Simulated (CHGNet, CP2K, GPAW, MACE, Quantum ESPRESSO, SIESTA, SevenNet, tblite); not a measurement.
# BPO4 (I-4) (96 atoms) in tblite

How near does tblite come to plane waves for BPO4 (I-4) (96 atoms)?

Main program and level: tblite 0.8.0; the method is named at each step.

The database entry behind the starting cell is an old determination (1934), so it need not match the best structure at ambient conditions.

### 1. Starting point

The cell holds 96 atoms: 16 B, 16 P and 64 O. Its edges and angles: a = 8.664 Å, b = 8.664 Å, c = 13.280 Å, α = 90.0°, β = 90.0°, γ = 90.0°. It derives from BPO4 (I-4), repeated 2×2×2. BPO4, space group I-4, structure from the Crystallography Open Database, 2 x 2 x 2 conventional cells; every coordinate displaced by a Gaussian of 0.01 Å. Then every atom was moved at random, 0.02 Å r.m.s. a Cartesian component.

The yardstick, on the same geometry:

| Item | Value |
| --- | --- |
| method | Kohn-Sham DFT, PBE, SSSP efficiency 1.3.0 pseudopotentials, plane waves (Quantum ESPRESSO 7.5); sssp-pbe-1.3.0-efficiency, cutoffs 60/480 Ry, Γ point |
| r.m.s. force component | 1.295 eV/Å |
| longest force | 7.436 eV/Å |
| pressure | 9.621 GPa |
| gap (highest filled to lowest empty level) | 7.168 eV |
| time | 4.9 min on 4 MPI ranks of Arm Neoverse N1, shared host |
| CPU time | 19 min |

### 2. GFN1-xTB

Method: GFN1-xTB tight binding, diagonalisation.

File run.py:

```python
import numpy as np
from ase.io import read
from tblite.ase import TBLite

atoms = read("structure.xyz")
atoms.calc = TBLite(method="GFN1-xTB", electronic_temperature=580, accuracy=1.0, max_iterations=250, mixer_damping=0.4, verbosity=1)
energy = atoms.get_potential_energy()
forces = atoms.get_forces()
print(f"energy {energy:.6f} eV")
print("forces (eV/A)")
for i, (a, f) in enumerate(zip(atoms, forces)):
    print(f"{i:4d} {a.symbol:2s} {f[0]:10.5f} {f[1]:10.5f} {f[2]:10.5f}")
stress = -atoms.get_stress(voigt=False) * 160.21766
print("stress (GPa, compression positive)")
for row in stress:
    print(" ".join(f"{x:10.4f}" for x in row))
print("charges (e)")
print(np.array2string(atoms.get_charges(), precision=4, suppress_small=True, max_line_width=110, threshold=100000))
```

File structure.xyz:

```xyz
96
Lattice="8.66400 0.00000 0.00000 0.00000 8.66400 0.00000 0.00000 0.00000 13.28000" Properties=species:S:1:pos:R:3 pbc="T T T"
B 0.01923 2.16141 1.67262
B 2.16635 8.63012 4.94547
P 8.65291 0.00182 13.25902
P 2.20854 2.15985 3.34696
O 0.55311 1.09860 0.86214
O 3.72708 3.22145 0.88073
O 1.10076 3.72283 5.74320
O 3.23973 0.58855 5.81930
O 2.79648 3.26217 4.19688
O 1.58439 1.00156 4.15983
O 3.30211 1.58413 2.48774
O 1.04462 2.81597 2.40434
B 0.00295 2.12840 8.28353
B 2.17657 0.01265 11.60194
P 8.65603 8.65326 6.63163
P 2.21201 2.20040 9.94752
O 0.57720 1.10509 7.46509
O 3.71088 3.18073 7.52724
O 1.13031 3.75541 12.37019
O 3.20837 0.62147 12.42649
O 2.80142 3.31103 10.77353
O 1.55337 1.03829 10.81696
O 3.31511 1.57052 9.11340
O 0.99731 2.74822 9.08259
B 8.65664 6.48717 1.68364
B 2.18619 4.32368 4.98093
P 8.64078 4.34846 13.27296
P 2.16834 6.49670 3.30486
O 0.57390 5.44220 0.85975
O 3.74909 7.56220 0.83186
O 1.08681 8.08689 5.81385
O 3.18125 4.93034 5.73683
O 2.76130 7.66946 4.19728
O 1.59452 5.41422 4.20617
O 3.29397 5.94203 2.48017
O 1.02339 7.11973 2.45189
B 0.00477 6.51619 8.29469
B 2.18610 4.36518 11.63076
P 0.00858 4.32845 6.63827
P 2.15205 6.47565 9.94778
O 0.60865 5.47218 7.49430
O 3.73141 7.55717 7.52259
O 1.08941 8.07935 12.40432
O 3.21764 4.91058 12.37908
O 2.76884 7.60491 10.83914
O 1.52980 5.34370 10.83143
O 3.28470 5.86778 9.12150
O 1.03448 7.09486 9.10742
B 4.34950 2.17657 1.67036
B 6.47911 8.66010 4.98279
P 4.34863 8.65490 13.27137
P 6.45988 2.19208 3.36210
O 4.94342 1.09478 0.88604
O 8.06731 3.23618 0.89401
O 5.45312 3.73210 5.78012
O 7.54790 0.61142 5.76644
[... 36 atom lines left out ...]
O 7.07771 7.64815 10.85042
O 5.87281 5.40270 10.84192
O 7.64962 5.89282 9.10317
O 5.36007 7.11505 9.08193
```

Launch:

```console
$ OMP_NUM_THREADS=1 python run.py > output.txt
```

Log:

```text
------------------------------------------------------------
  cycle        total energy    energy error   density error
------------------------------------------------------------
      1     -350.3015747813  -3.5196447E+02   1.0069624E+00
      2     -342.0675056474   8.2340691E+00   8.7890720E-01
      3     -341.7640859353   3.0341971E-01   6.2156491E-01
      4     -370.6634306191  -2.8899345E+01   1.1712335E-01
      5     -370.8654893267  -2.0205871E-01   3.3926010E-02
      6     -370.7360625824   1.2942674E-01   4.6527864E-02
      7     -370.8874285156  -1.5136593E-01   2.6613222E-02
      8     -370.9350092356  -4.7580720E-02   1.1409222E-02
      9     -370.9446776623  -9.6684267E-03   3.0779196E-03
     10     -370.9451225145  -4.4485217E-04   3.6289147E-04
     11     -370.9451136734   8.8411197E-06   4.4475304E-04
     12     -370.9451157030  -2.0296279E-06   4.2478521E-04
     13     -370.9451277698  -1.2066859E-05   4.1213332E-05
     14     -370.9451278547  -8.4878934E-08   1.0858894E-05
------------------------------------------------------------
energy -10093.931068 eV
forces (eV/A)
   0 B    -0.63511    0.25828   -0.21178
   1 B    -0.93717    1.11455    1.79787
   2 P    -1.31361   -0.38543    0.36874
   3 P    -2.83092    0.31141   -1.49012
   4 O     0.75822    0.35392   -0.30291
   5 O     0.30709    0.40266   -0.86333
   6 O     0.40748    0.03444    0.38265
   7 O    -4.21946    1.97635   -2.67055
   8 O     0.06581    0.54839   -0.20014
   9 O    -0.35061    1.50404   -0.85221
  10 O     0.20966   -0.80167   -0.10612
  11 O     2.66621   -1.12126    2.80452
  12 B     0.14014    0.50636    0.10201
  13 B    -0.30677    0.05424    0.20681
  14 P    -1.57484    1.13497    0.01810
  15 P    -2.71304   -1.15865   -0.06499
  16 O     0.62809    0.51656    0.27156
  17 O     0.21245    2.39739   -2.34181
  18 O    -1.57850   -0.44414    2.21831
  19 O     0.63228   -0.24651    0.66611
  20 O     0.06700    0.27115   -0.07443
  21 O     0.76378    1.42562   -1.41130
  22 O    -0.77766   -0.86138    0.69184
  23 O     2.79798   -0.11334    1.92845
[...]
88 O    -0.62681   -0.98209   -1.17638
  89 O    -1.11154   -0.30171    0.13983
  90 O    -0.08984   -0.62266    0.35870
  91 O    -0.83544    0.92667   -0.04526
  92 O     1.00717   -2.81825   -2.72594
  93 O     0.40871    0.74251   -1.24635
  94 O    -1.03355    0.02411    1.06030
  95 O     1.98200   -0.30181    1.87440
stress (GPa, compression positive)
   11.8464    -0.4993     0.2647
   -0.4993    11.3647     1.6355
    0.2647     1.6355    13.2875
charges (e)
[ 0.755   0.7614  0.5477  0.5453 -0.3185 -0.3176 -0.3337 -0.2935 -0.314  -0.3204 -0.3151 -0.3548  0.757
  0.7543  0.5497  0.5458 -0.3254 -0.3453 -0.3432 -0.3327 -0.3145 -0.3467 -0.3165 -0.3433  0.7582  0.7596
  0.5484  0.5473 -0.3281 -0.3323 -0.3248 -0.3095 -0.3313 -0.3161 -0.3078 -0.3206  0.76    0.7578  0.5483
  0.5466 -0.3365 -0.3389 -0.3235 -0.3418 -0.3347 -0.3317 -0.3235 -0.3192  0.7591  0.7574  0.5489  0.5466
 -0.3362 -0.3355 -0.3391 -0.3407 -0.3068 -0.3232 -0.3467 -0.3182  0.7592  0.7578  0.5475  0.5478 -0.3432
 -0.3215 -0.3171 -0.3327 -0.3237 -0.349  -0.3243 -0.3181  0.7617  0.758   0.5467  0.5473 -0.2977 -0.3501
 -0.3461 -0.3342 -0.3218 -0.3325 -0.3098 -0.3154  0.7568  0.7581  0.5451  0.5459 -0.3217 -0.3255 -0.3198
 -0.316  -0.3112 -0.3219 -0.3037 -0.3271]
```

Hardware: 1 thread of Arm Neoverse N1, shared host.

Banners, paths, timers and routine set-up lines are dropped from the logs unmarked, and long logs keep their key lines alone; longer cuts are marked.

Numbers from this run, and their distance from the reference:

* r.m.s. force component: 1.217 eV/Å
* r.m.s. difference of force components: 259.8 meV/Å
* longest difference of force vectors: 1052 meV/Å
* force difference over r.m.s. force: 20.06 %
* slope of forces against the reference's: 0.9215
* correlation of force components: 0.9805
* pressure: 12.17 GPa
* pressure difference: 2.545 GPa

Length of the force difference by element (eV/Å):

| element | atoms | mean | most |
| --- | --- | --- | --- |
| B | 16 | 0.15 | 0.30 |
| O | 64 | 0.47 | 0.92 |
| P | 16 | 0.45 | 1.1 |

A closer look about O8, whose charge lies farthest from its element's mean: 9 atoms, nearest first, numbered in the order of the input, with positions taken from that point.

| atom | x | y | z | distance (Å) | bonds | Mulliken charge (e) | Fx | Fy | Fz (eV/Å) |
| --- | --- | --- | --- | --- | --- | --- | --- | --- | --- |
| O8 | 0.00 | 0.00 | 0.00 | 0.00 | 2 | -0.29 | -4.22 | 1.98 | -2.67 |
| P63 | 1.05 | -0.56 | 0.79 | 1.43 | 4 | 0.55 | 4.84 | -2.11 | 3.60 |
| B2 | -1.07 | -0.62 | -0.87 | 1.52 | 4 | 0.76 | -0.94 | 1.11 | 1.80 |
| O33 | -0.48 | -1.58 | -1.62 | 2.32 | 2 | -0.33 | 0.59 | -2.85 | -2.23 |
| O10 | -1.66 | 0.41 | -1.66 | 2.38 | 2 | -0.32 | -0.35 | 1.50 | -0.85 |
| O31 | -2.15 | -1.17 | -0.01 | 2.45 | 2 | -0.32 | 2.62 | -1.07 | -1.69 |
| O42 | 0.49 | -1.70 | 1.70 | 2.45 | 2 | -0.34 | -0.37 | 0.53 | -1.20 |
| O65 | 1.71 | 0.52 | 1.72 | 2.48 | 2 | -0.34 | -0.29 | -1.23 | -1.81 |
| O79 | 2.21 | -1.17 | -0.07 | 2.50 | 2 | -0.35 | -1.50 | -0.47 | 1.82 |

Atoms are counted from 1 here, from 0 in the log.

Forces lie 20 % from the reference's.

### 3. What came out

```json
{
 "force difference from the reference": "tblite GFN1-xTB, 20 %"
}
```

Tight binding differs by 20 % (tblite GFN1-xTB); it is another model, with fitted parameters of its own, and the xTB methods hold dispersion. Its pressure misses by +2.5 GPa. Periodic xTB results under one method name differ between programs and library versions. The reference's pressure holds the uncorrected Pulay stress of its 60 Ry basis, so small pressure differences, and their order, may be the reference's own error. In our tests on small cells the SSSP efficiency potentials stood apart from two norm-conserving sets, for C–F bonds most and for P–O bonds less, so differences between them and other runs here needn't be the other run's error. The published positions, changed by the recipe (random displacements or longer bonds to H), lie far from the minimum at this level of theory. The reference's pressure of 9.6 GPa belongs to a cell and atoms that aren't relaxed at this level. The electronic-structure runs sample only Γ, in a cell whose shortest periodic width is 9 Å.

[Also dropped from logs without a mark: logging warnings of Python, and SIESTA's first energy breakdown and zero terms.]

[Logs are printed without paths, hosts, clocks, repeated set-up lines and the standing remarks that a program may print on its own settings, such as how far it seeks lower states.]

[Hosts, paths, dates, database ids (printed as entryN), source tags and the programs' standing remarks are cut or masked in the printed files.]
